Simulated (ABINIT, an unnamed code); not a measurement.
# Quasiparticle gap of NaH (Fm-3m) in ABINIT, part 2 of 3

Wanted: ground state, empty states, screening and self-energy for NaH (Fm-3m).

ABINIT 10.8.3.22 (patched build); PBE and many-body steps on it, plane waves. Known limits of the many-body steps: not at the basis limit; coarse k mesh.

So far. Step 2 (Ground state): The gap is indirect, with the least direct gap 0.88 eV higher.

## (3) Bands along the symmetry lines

Level of this step: DFT, PBE, plane waves, norm-conserving pseudopotentials (ABINIT).

Levels along a band path, at the cheap level, show where the edges lie and whether the meshes to come will hold them.

The input, run.abi:

```
acell 3*1.0 Angstrom
rprim 
  -0.000000000000 2.386421665200 2.386421665200
  2.386421665200 -0.000000000000 2.386421665200
  2.386421665200 2.386421665200 -0.000000000000
ntypat 2
znucl 11 1
natom 2
typat 1 2
xred 
  0.000000000000 0.000000000000 0.000000000000
  0.500000000000 0.500000000000 0.500000000000
pp_dirpath "pseudos"
pseudos "Na.upf, H.upf"
ecut 38
iscf -2
irdden 1
kptopt 0
nkpt 50
kpt 
  0.00000000 0.00000000 0.00000000
  0.06250000 0.00000000 0.06250000
  0.12500000 0.00000000 0.12500000
  0.18750000 0.00000000 0.18750000
  0.25000000 0.00000000 0.25000000
  0.31250000 0.00000000 0.31250000
  0.37500000 0.00000000 0.37500000
  0.43750000 0.00000000 0.43750000
  0.50000000 0.00000000 0.50000000
  0.51562500 0.03125000 0.51562500
  0.53125000 0.06250000 0.53125000
  0.54687500 0.09375000 0.54687500
  0.56250000 0.12500000 0.56250000
  0.57812500 0.15625000 0.57812500
  0.59375000 0.18750000 0.59375000
  0.60937500 0.21875000 0.60937500
  0.62500000 0.25000000 0.62500000
  0.37500000 0.37500000 0.75000000
  0.32812500 0.32812500 0.65625000
  0.28125000 0.28125000 0.56250000
  0.23437500 0.23437500 0.46875000
  0.18750000 0.18750000 0.37500000
  0.14062500 0.14062500 0.28125000
  0.09375000 0.09375000 0.18750000
  0.04687500 0.04687500 0.09375000
  0.00000000 0.00000000 0.00000000
  0.06250000 0.06250000 0.06250000
  0.12500000 0.12500000 0.12500000
  0.18750000 0.18750000 0.18750000
  0.25000000 0.25000000 0.25000000
  0.31250000 0.31250000 0.31250000
  0.37500000 0.37500000 0.37500000
  0.43750000 0.43750000 0.43750000
  0.50000000 0.50000000 0.50000000
  0.50000000 0.46875000 0.53125000
  0.50000000 0.43750000 0.56250000
  0.50000000 0.40625000 0.59375000
  0.50000000 0.37500000 0.62500000
  0.50000000 0.34375000 0.65625000
  0.50000000 0.31250000 0.68750000
  0.50000000 0.28125000 0.71875000
  0.50000000 0.25000000 0.75000000
  0.50000000 0.21875000 0.71875000
  0.50000000 0.18750000 0.68750000
  0.50000000 0.15625000 0.65625000
  0.50000000 0.12500000 0.62500000
  0.50000000 0.09375000 0.59375000
  0.50000000 0.06250000 0.56250000
  0.50000000 0.03125000 0.53125000
  0.50000000 0.00000000 0.50000000
istwfk *1
nband 12
nbdbuf 2
tolwfr 1e-08
nstep 40
prtwf 0
prtvol 0
indata_prefix "in"
outdata_prefix "out"
tmpdata_prefix "tmp"
```

Launch:

```sh
$ abinit run.abi > log
```

Numbers of over 12 decimals in the logs are rounded to 6 here.

Log:

```text
.Version 10.8.3.22 of ABINIT. v10.8.2 released Aug 2026.

 Symmetries : space group Fm -3 m (#225); Bravais cF (face-center cubic)
[... echo of the input left out ...]
== DATASET  1 ==================================================================
-   mpi_nproc: 1, omp_nthreads: -1 (-1 if OMP is not activated)

--- !DatasetInfo
iteration_state: {dtset: 1, }
dimensions: {natom: 2, nkpt: 50, mband: 12, nsppol: 1, nspinor: 1, nspden: 1, mpw: 2085, }
cutoff_energies: {ecut:  38.0, pawecutdg:  -1.0, }
electrons: {nelect:   1.00000000E+01, charge:   0.00000000E+00, occopt:   1.00000000E+00, tsmear:   1.00000000E-02, }

 Real(R)+Recip(G) space primitive vectors, cartesian coordinates (Bohr,Bohr^-1):
 R(1)=  0.0000000  4.5096834  4.5096834  G(1)= -0.1108725  0.1108725  0.1108725
 R(2)=  4.5096834  0.0000000  4.5096834  G(2)=  0.1108725 -0.1108725  0.1108725
 R(3)=  4.5096834  4.5096834  0.0000000  G(3)=  0.1108725  0.1108725 -0.1108725
 Unit cell volume ucvol=  1.8342906E+02 bohr^3
 Angles (23,13,12)=  6.00000000E+01  6.00000000E+01  6.00000000E+01 degrees

 getcut: wavevector=  0.0000  0.0000  0.0000  ngfft=  36  36  36
         ecut(hartree)=     38.000   => boxcut(ratio)=   2.03416

--- Pseudopotential description ------------------------------------------------
- Na Generated using ONCVPSP code by D. R. Hamann
- 11.00000   9.00000  171031                  znucl, zion, pspdat
12 -101130 1 -1 1992                          pspcod,pspxc,lmax,lloc,mmax
     nproj     2     2
  pspatm : epsatm=    9.36084378
         --- l  ekb(1:nproj) -->
             0    2.667291   -0.676599
             1   -6.743718   -2.407365
 pspatm: atomic psp has been read  and splines computed

- H Generated using ONCVPSP code by D. R. Hamann
-  1.00000   1.00000  171031                  znucl, zion, pspdat
12 -101130 1 -1 1166                          pspcod,pspxc,lmax,lloc,mmax
     nproj     2     1
  pspatm : epsatm=    0.36186929
         --- l  ekb(1:nproj) -->
             0   -1.701123   -0.534484
             1   -0.503321
 pspatm: atomic psp has been read  and splines computed

--------------------------------------------------------------------------------

================================================================================
 prteigrs : about to open file out_EIG
 Non-SCF case, kpt    1 (  0.00000  0.00000  0.00000), residuals and eigenvalues=
  2.66E-09  7.76E-10  1.79E-09  3.84E-09  5.73E-10  3.93E-09  3.84E-09  6.07E-09
  5.81E-09  8.46E-09  4.30E-09  1.03E-07
 -1.8628E+00 -8.2977E-01 -8.2977E-01 -8.2977E-01 -1.5514E-01  3.7653E-01
  5.6757E-01  5.6757E-01  5.6757E-01  5.9999E-01  5.9999E-01  5.9999E-01
 Non-SCF case, kpt    2 (  0.06250  0.00000  0.06250), residuals and eigenvalues=
  2.54E-09  2.83E-09  7.32E-10  3.27E-09  3.30E-10  7.50E-10  7.75E-10  3.23E-09
  4.81E-09  4.80E-09  2.13E-09  1.05E-08
 -1.8628E+00 -8.2991E-01 -8.2982E-01 -8.2982E-01 -1.5174E-01  3.6587E-01
[...]
Non-SCF case, kpt    3 (  0.12500  0.00000  0.12500), residuals and eigenvalues=
  3.71E-09  2.93E-09  2.27E-09  7.39E-09  6.19E-10  4.18E-10  9.71E-09  1.72E-09
  4.22E-09  3.23E-09  2.82E-05  2.86E-07
[...]
Non-SCF case, kpt   49 (  0.50000  0.03125  0.53125), residuals and eigenvalues=
[...]
Non-SCF case, kpt   50 (  0.50000  0.00000  0.50000), residuals and eigenvalues=
[...]
-1.8624E+00 -8.3321E-01 -8.3107E-01 -8.3107E-01 -2.5251E-02  1.5457E-01
  3.5667E-01  3.8227E-01  3.8227E-01  4.2878E-01  8.7947E-01  9.4683E-01

--- !ResultsGS
iteration_state: {dtset: 1, }
comment   : Summary of ground state results
lattice_vectors:
- [ -0.0000000,   4.5096834,   4.5096834, ]
- [  4.5096834,  -0.0000000,   4.5096834, ]
- [  4.5096834,   4.5096834,  -0.0000000, ]
lattice_lengths: [   6.37766,    6.37766,    6.37766, ]
lattice_angles: [ 60.000,  60.000,  60.000, ] # degrees, (23, 13, 12)
lattice_volume:   1.8342906E+02
convergence: {deltae:  0.000E+00, res2:  0.000E+00, residm:  9.881E-09, diffor:  0.000E+00, }
etotal    :  -4.63113239E+01
entropy   :   0.00000000E+00
fermie    :  -1.85221226E-02
cartesian_stress_tensor: null
pressure_GPa: null
xred      :
- [  0.0000E+00,   0.0000E+00,   0.0000E+00, Na]
- [  5.0000E-01,   5.0000E-01,   5.0000E-01,  H]
cartesian_forces: null
force_length_stats: {min: null, max: null, mean: null, }

 Integrated electronic density in atomic spheres:
 ------------------------------------------------
 Atom  Sphere_radius  Integrated_density
    1        2.00000          7.95583987
    2        2.00000          1.20983588
================================================================================

 ----iterations are completed or convergence reached----

 Mean square residual over all n,k,spin=   33.167E-10; max=  98.808E-10
 reduced coordinates (array xred) for    2 atoms
       0.000000000000      0.000000000000      0.000000000000
       0.500000000000      0.500000000000      0.500000000000

 cartesian coordinates (angstrom) at end:
[...]
length scales=  1.889726125908  1.889726125908  1.889726125908 bohr
              =  1.000000000000  1.000000000000  1.000000000000 angstroms
 prteigrs : about to open file out_EIG
 Eigenvalues (hartree) for nkpt=  50  k points:
 kpt#   1, nband= 12, wtk=  1.00000, kpt=  0.0000  0.0000  0.0000 (reduced coord)
[...]
kpt#   2, nband= 12, wtk=  1.00000, kpt=  0.0625  0.0000  0.0625 (reduced coord)
[...]
kpt#   3, nband= 12, wtk=  1.00000, kpt=  0.1250  0.0000  0.1250 (reduced coord)
[...]
kpt#  49, nband= 12, wtk=  1.00000, kpt=  0.5000  0.0313  0.5313 (reduced coord)
  -1.86239   -0.83320   -0.83109   -0.83108   -0.02501    0.15538    0.34004    0.37331
   0.40075    0.43954    0.87549    0.94019
 kpt#  50, nband= 12, wtk=  1.00000, kpt=  0.5000  0.0000  0.5000 (reduced coord)
  -1.86239   -0.83321   -0.83107   -0.83107   -0.02525    0.15457    0.35667    0.38227
   0.38227    0.42878    0.87947    0.94683

== END DATASET(S) ==============================================================
================================================================================

 -outvars: echo values of variables after computation  --------
            nband          12
             nkpt          50
          spgroup         225
 [... the other variables as echoed above ...]

 Calculation completed.
```

This step gave:

- gap: 3.829 eV
- k of the valence top: 0.5, 0.25, 0.75
- k of the conduction bottom: 0.5, 0.5, 0.5
- least direct gap: 4.708 eV

The gap is 3.829 eV, as in the run before at this level.

Electronic bands along the path, in eV, zero at the top of the highest filled band; v1 is the highest filled band, c1 the lowest empty one:

```
    point      v4      v3      v2     v1     c1     c2     c3     c4
        Γ  -22.08  -22.08  -22.08  -3.72  10.75  15.95  15.95  15.95
  halfway  -22.12  -22.09  -22.09  -2.34   7.67  11.84  12.22  12.22
        X  -22.17  -22.11  -22.11  -0.18   4.71  10.21  10.91  10.91
  halfway  -22.16  -22.12  -22.11  -0.14   4.89   8.29  11.06  11.50
        U  -22.15  -22.13  -22.10  -0.12   5.42   6.49  11.51  12.12
jump to K  -22.15  -22.13  -22.10  -0.12   5.42   6.49  11.51  12.12
  halfway  -22.14  -22.10  -22.08  -2.18   7.15   9.23  14.37  14.60
        Γ  -22.08  -22.08  -22.08  -3.72  10.75  15.95  15.95  15.95
  halfway  -22.13  -22.08  -22.08  -2.66   7.41  11.80  14.30  14.30
        L  -22.18  -22.09  -22.09  -0.88   3.83  11.04  13.66  13.66
  halfway  -22.16  -22.11  -22.10  -0.50   4.63   7.97  11.28  15.29
        W  -22.14  -22.14  -22.11   0.00   6.13   6.13   8.60  16.82
  halfway  -22.16  -22.12  -22.11  -0.09   5.06   7.94   9.37  13.98
        X  -22.17  -22.11  -22.11  -0.18   4.71  10.21  10.91  10.91
```

The electronic bands as a text plot (rows in eV, shown from -8.0 to 9.8 only):

```
    9.5 |  ++         +         +  ++    ++         +   +    ++++
    8.7 |    +                             +         +   ++++ +
    8.0 |     ++       ++     ++ ++                   +      +
    7.2 |                +  ++  +           +          +    +
    6.5 |       ++        +   ++                        ++++
    5.7 |         +       ++++               ++         ++ ++
    5.0 |          +++++++                     +       +     ++++
    4.3 |                                       +   +++
    3.5 |                                        +++
    2.8 |
    2.0 |
    1.3 |
    0.5 |
   -0.2 |          *********                          ***********
   -0.9 |         *         **                  ******
   -1.7 |       **            **               *
   -2.4 |     **                *           ***
   -3.2 |  ***                   ****    ***
   -3.9 |**                          ****
   -4.7 |
   -5.4 |
   -6.1 |
   -6.9 |
   -7.6 |
         Γ           X  U|K            Γ         L        W     X
```

## (4) Empty states on the mesh, 4×4×4 mesh, 33 bands

The sums over transitions need many empty states on a uniform mesh; this step solves for them.

The input, run.abi:

```
acell 3*1.0 Angstrom
rprim 
  -0.000000000000 2.386421665200 2.386421665200
  2.386421665200 -0.000000000000 2.386421665200
  2.386421665200 2.386421665200 -0.000000000000
ntypat 2
znucl 11 1
natom 2
typat 1 2
xred 
  0.000000000000 0.000000000000 0.000000000000
  0.500000000000 0.500000000000 0.500000000000
pp_dirpath "pseudos"
pseudos "Na.upf, H.upf"
ecut 38
ngkpt 4 4 4
nshiftk 1
shiftk 0 0 0
kptopt 1
chksymbreak 0
iscf -2
irdden 1
istwfk *1
nband 33
nbdbuf 4
tolwfr 1e-09
nstep 60
prtvol 0
indata_prefix "in"
outdata_prefix "out"
tmpdata_prefix "tmp"
```

Launch:

```sh
$ abinit run.abi > log
```

Log:

```text
.Version 10.8.3.22 of ABINIT. v10.8.2 released Aug 2026.

 Symmetries : space group Fm -3 m (#225); Bravais cF (face-center cubic)
[... echo of the input left out ...]
== DATASET  1 ==================================================================
-   mpi_nproc: 1, omp_nthreads: -1 (-1 if OMP is not activated)

--- !DatasetInfo
iteration_state: {dtset: 1, }
dimensions: {natom: 2, nkpt: 8, mband: 33, nsppol: 1, nspinor: 1, nspden: 1, mpw: 2085, }
cutoff_energies: {ecut:  38.0, pawecutdg:  -1.0, }
electrons: {nelect:   1.00000000E+01, charge:   0.00000000E+00, occopt:   1.00000000E+00, tsmear:   1.00000000E-02, }

 Real(R)+Recip(G) space primitive vectors, cartesian coordinates (Bohr,Bohr^-1):
 R(1)=  0.0000000  4.5096834  4.5096834  G(1)= -0.1108725  0.1108725  0.1108725
 R(2)=  4.5096834  0.0000000  4.5096834  G(2)=  0.1108725 -0.1108725  0.1108725
 R(3)=  4.5096834  4.5096834  0.0000000  G(3)=  0.1108725  0.1108725 -0.1108725
 Unit cell volume ucvol=  1.8342906E+02 bohr^3
 Angles (23,13,12)=  6.00000000E+01  6.00000000E+01  6.00000000E+01 degrees

 getcut: wavevector=  0.0000  0.0000  0.0000  ngfft=  36  36  36
         ecut(hartree)=     38.000   => boxcut(ratio)=   2.03416

--- Pseudopotential description ------------------------------------------------
- Na Generated using ONCVPSP code by D. R. Hamann
- 11.00000   9.00000  171031                  znucl, zion, pspdat
12 -101130 1 -1 1992                          pspcod,pspxc,lmax,lloc,mmax
     nproj     2     2
  pspatm : epsatm=    9.36084378
         --- l  ekb(1:nproj) -->
             0    2.667291   -0.676599
             1   -6.743718   -2.407365
 pspatm: atomic psp has been read  and splines computed

- H Generated using ONCVPSP code by D. R. Hamann
-  1.00000   1.00000  171031                  znucl, zion, pspdat
12 -101130 1 -1 1166                          pspcod,pspxc,lmax,lloc,mmax
     nproj     2     1
  pspatm : epsatm=    0.36186929
         --- l  ekb(1:nproj) -->
             0   -1.701123   -0.534484
             1   -0.503321
 pspatm: atomic psp has been read  and splines computed

--------------------------------------------------------------------------------

================================================================================
 prteigrs : about to open file out_EIG
 Non-SCF case, kpt    1 (  0.00000  0.00000  0.00000), residuals and eigenvalues=
  9.49E-11  1.07E-10  2.10E-10  6.31E-10  2.91E-11  3.21E-10  5.32E-11  1.26E-10
  3.33E-10  4.92E-11  2.89E-10  7.79E-10  1.11E-10  2.94E-10  7.13E-10  7.11E-11
  2.85E-10  7.72E-10  3.31E-10  1.03E-10  2.23E-10  9.42E-10  1.01E-10  6.89E-10
[...]
3.53E-06
 -1.8628E+00 -8.2977E-01 -8.2977E-01 -8.2977E-01 -1.5514E-01  3.7653E-01
  5.6757E-01  5.6757E-01  5.6757E-01  5.9999E-01  5.9999E-01  5.9999E-01
  6.3341E-01  7.6428E-01  7.6428E-01  8.8343E-01  8.8343E-01  8.8343E-01
  1.2089E+00  1.6376E+00  1.6376E+00  1.6376E+00  1.7229E+00  1.7229E+00
  1.7541E+00  1.7541E+00  1.7541E+00  1.7586E+00  1.8276E+00  1.8276E+00
[...]
prteigrs : prtvol=0 or 1, do not print more k-points.

--- !ResultsGS
iteration_state: {dtset: 1, }
comment   : Summary of ground state results
lattice_vectors:
- [ -0.0000000,   4.5096834,   4.5096834, ]
- [  4.5096834,  -0.0000000,   4.5096834, ]
- [  4.5096834,   4.5096834,  -0.0000000, ]
lattice_lengths: [   6.37766,    6.37766,    6.37766, ]
lattice_angles: [ 60.000,  60.000,  60.000, ] # degrees, (23, 13, 12)
lattice_volume:   1.8342906E+02
convergence: {deltae:  0.000E+00, res2:  0.000E+00, residm:  9.775E-10, diffor:  0.000E+00, }
etotal    :  -4.63113239E+01
entropy   :   0.00000000E+00
fermie    :  -1.85221226E-02
cartesian_stress_tensor: null
pressure_GPa: null
xred      :
- [  0.0000E+00,   0.0000E+00,   0.0000E+00, Na]
- [  5.0000E-01,   5.0000E-01,   5.0000E-01,  H]
cartesian_forces: null
force_length_stats: {min: null, max: null, mean: null, }

 Integrated electronic density in atomic spheres:
 ------------------------------------------------
 Atom  Sphere_radius  Integrated_density
[...]
================================================================================

 ----iterations are completed or convergence reached----

 Mean square residual over all n,k,spin=   30.498E-11; max=  97.746E-11
 reduced coordinates (array xred) for    2 atoms
       0.000000000000      0.000000000000      0.000000000000
       0.500000000000      0.500000000000      0.500000000000

 cartesian coordinates (angstrom) at end:
    1      0.000000     0.000000     0.000000
    2      2.386422     2.386422     2.386422
 length scales=  1.889726125908  1.889726125908  1.889726125908 bohr
              =  1.000000000000  1.000000000000  1.000000000000 angstroms
 prteigrs : about to open file out_EIG
 Eigenvalues (hartree) for nkpt=   8  k points:
 kpt#   1, nband= 33, wtk=  0.01563, kpt=  0.0000  0.0000  0.0000 (reduced coord)
[...]
0.88343    0.88343    1.20892    1.63758    1.63758    1.63758    1.72294    1.72294
   1.75410    1.75410    1.75410    1.75862    1.82764    1.82764    1.82764    2.20509
   2.20510
 prteigrs : prtvol=0 or 1, do not print more k-points.

== END DATASET(S) ==============================================================
================================================================================

 -outvars: echo values of variables after computation  --------
            nband          33
             nkpt           8
          spgroup         225
 [... the other variables as echoed above ...]

 Calculation completed.
```

This step gave:

```yaml
gap: 3.829 eV
k_of_the_valence_top: -0.25, 0.5, 0.25
k_of_the_conduction_bottom: 0.5, 0, 0
least_direct_gap: 4.708 eV
k_points_computed: 8
lowest_point_of_the_top_converged_band_above_the_valence_top: 45.75 eV
```

On this mesh the gap is 3.829 eV.

## (5) Screening, 4×4×4 mesh, 29 bands, screening to 119.7 eV

The RPA dielectric matrix is built and inverted for each q.

This step: RPA screening on PBE, plane waves, norm-conserving pseudopotentials.

Edit run.abi of step 4 so:

```diff
@@ -20,10 +20,11 @@
 chksymbreak 0
-iscf -2
-irdden 1
 istwfk *1
-nband 33
-nbdbuf 4
-tolwfr 1e-09
-nstep 60
-prtvol 0
+occopt 1
+irdwfk 1
+optdriver 3
+nband 29
+ecuteps 4.4
+inclvkb 2
+awtr 1
+symchi 1
 indata_prefix "in"
```

Launch:

```sh
$ abinit run.abi > log
```

Log:

```text
.Version 10.8.3.22 of ABINIT. v10.8.2 released Aug 2026.

 Symmetries : space group Fm -3 m (#225); Bravais cF (face-center cubic)
[... echo of the input left out ...]
== DATASET  1 ==================================================================
-   mpi_nproc: 1, omp_nthreads: -1 (-1 if OMP is not activated)

--- !DatasetInfo
iteration_state: {dtset: 1, }
dimensions: {natom: 2, nkpt: 8, mband: 29, nsppol: 1, nspinor: 1, nspden: 1, mpw: 2085, }
cutoff_energies: {ecut:  38.0, pawecutdg:  -1.0, }
electrons: {nelect:   1.00000000E+01, charge:   0.00000000E+00, occopt:   1.00000000E+00, tsmear:   1.00000000E-02, }

 SCREENING: Calculation of the susceptibility and dielectric matrices

 Based on a program developped by R.W. Godby, V. Olevano, G. Onida, and L. Reining.
 Incorporated in ABINIT by V. Olevano, G.-M. Rignanese, and M. Torrent.
.Using double precision arithmetic ; gwpc =  8

[... cell and pseudopotentials left out ...]
--------------------------------------------------------------------------------

 ==== K-mesh for the wavefunctions ====
 Number of points in the irreducible wedge :     8
[... list of points left out ...]
 Together with 48 symmetry operations and time-reversal symmetry
 yields    64 points in the full Brillouin Zone.

 ==== Q-mesh for the screening function ====
 Number of points in the irreducible wedge :     8
[... list of points left out ...]
 Together with 48 symmetry operations and time-reversal symmetry
 yields    64 points in the full Brillouin Zone.

 setmesh: FFT mesh size selected  =    24x   24x   24
          total number of points  =        13824

 vcoul_init : cutoff-mode = AUXILIARY_FUNCTION
 q-points for optical limit:   1
     1)      0.000010    0.000020    0.000030

- screening: taking advantage of time-reversal symmetry
- Maximum band index for partially occupied states nbvw = 5
- Remaining bands to be divided among processors   nbcw = 24
- Number of bands treated by each node ~24

 Number of electrons calculated from density =   10.0000; Expected =   10.0000
 average of density, n =  0.054517
 r_s =    1.6360
 omega_plasma =   22.5228 [eV]

 calculating chi0 at frequencies [eV] :
  1    0.000000E+00    0.000000E+00
  2    0.000000E+00    2.252276E+01

--------------------------------------------------------------------------------
  q-point number  1        q = ( 0.000000, 0.000000, 0.000000) [r.l.u.]
--------------------------------------------------------------------------------
[... chi0 elements left out ...]
 For q-point:  0.000010 0.000020 0.000030
  dielectric constant =   2.8769
  dielectric constant without local fields =   3.1850

  Average fulfillment of the sum rule on Im[epsilon] for q-point    1 :     34.06  [%]
[... wings left out ...]
  q-point number  2        q = ( 0.250000, 0.000000, 0.000000) [r.l.u.]
--------------------------------------------------------------------------------
[... chi0 elements left out ...]
  Average fulfillment of the sum rule on Im[epsilon] for q-point    2 :     46.55  [%]

 [... 6 further q-points ...]
```

This step gave:

| Item | Value |
| --- | --- |
| ε∞ with local fields, on this mesh, along the program's q direction | 2.877 |
| the same without local fields | 3.185 |
| plasma frequency | 22.52 eV |
| plane waves in the screening matrix | 65 |

Local fields lower ε∞ by 10 %. On a Γ-centred mesh this coarse the value itself is usually too large, while a short band sum pulls it down.

(Part 2 of 3 ends here.)

[Paths, hosts, dates, memory and timing lines, banners, echoed tables and standing remarks are left out of the program output.]

[Logs are printed without paths, hosts, clocks, repeated set-up lines and the standing remarks that a program may print on its own settings, such as how far it seeks lower states.]

[Runs of the session that timed out or met a known fault of the program may be left out.]

[Hosts, paths, dates, database ids (printed as entryN), source tags and the programs' standing remarks are cut or masked in the printed files.]

[G0W0 gaps are taken among the corrected bands and points alone; a level outside them can change the order at an edge.]

[Where the unnamed code stands beside ABINIT at settings called matched, ABINIT's density can come from a denser mesh and the files from another edition; pairs whose starting gaps differed by over 0.03 eV were left out, so agreement reads better than it is.]
